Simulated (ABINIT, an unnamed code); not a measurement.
Two runs on LiBH4 (F-43m).

```
Li B H
1.0
     0.00000    2.85532    2.85532
     2.85532    0.00000    2.85532
     2.85532    2.85532    0.00000
Li B H
1 1 4
Cartesian
  0.0000 0.0000 0.0000
  2.8553 2.8553 2.8553
  2.1517 2.1517 2.1517
  2.1517 3.5589 3.5589
  3.5589 3.5589 2.1517
  3.5589 2.1517 3.5589
```

The cell and positions are those that the Materials Project relaxed with its own functionals (PBE, PBE+U or r2SCAN), kept fixed.

The first (ABINIT, G0W0 on PBEsol, norm-conserving files, 4×4×4 mesh, 61 bands, screening to 141.5 eV, Godby-Needs plasmon pole) moved the gap on the mesh from 5.99 eV to 8.45 eV.

Question: What gap does the second give (unnamed code, G0W0 on PBEsol, norm-conserving files, 4×4×4 mesh, 61 bands, screening to 141.5 eV, Godby-Needs plasmon pole)?

8.47 eV, that is +0.01 eV from the first. The unnamed code solves the quasiparticle equation, where the first program linearises it; linearised, the unnamed code gives 8.494 eV. The starting gaps are 5.992 eV and 5.991 eV, so the corrections differ by +0.016 eV. No run here separates the causes.

In the G0W0 run levels were corrected at 2 k points alone, so a gap called «on the mesh» is the least over those, and an edge elsewhere would be missed.

The 4×4×4 mesh is coarse for this cell (its supercell is 16 Å along the shortest edge). The RPA ε∞ on it, from the PBEsol start, is 2.90; such meshes misread the long-range screening, most where the gap is narrow.

Wall times in the study that this comes from, which may hold more runs than are used here (PBEsol, LiBH4, 6 atoms), all on 1 thread of Arm Neoverse V2, shared host:

| program | run | k-mesh | cutoff | bands | empty bands | screening cutoff | frequencies | wall time |
| --- | --- | --- | --- | --- | --- | --- | --- | --- |
| unnamed code | G0W0 | 4×4×4 | 925.2 eV | – | 56 | 141.5 eV | plasmon pole | 8.9 s |

Each time is that of one step. Some steps read the files of earlier runs, which need not all be listed here.

[Paths, hosts, dates, memory and timing lines, banners, echoed tables and standing remarks are left out of the program output.]

[Logs are printed without paths, hosts, clocks, repeated set-up lines and the standing remarks that a program may print on its own settings, such as how far it seeks lower states.]

[Runs of the session that timed out or met a known fault of the program may be left out.]

[Hosts, paths, dates, database ids (printed as entryN), source tags and the programs' standing remarks are cut or masked in the printed files.]

[G0W0 gaps are taken among the corrected bands and points alone; a level outside them can change the order at an edge.]

[Where the unnamed code stands beside ABINIT at settings called matched, ABINIT's density can come from a denser mesh and the files from another edition; pairs whose starting gaps differed by over 0.03 eV were left out, so agreement reads better than it is.]
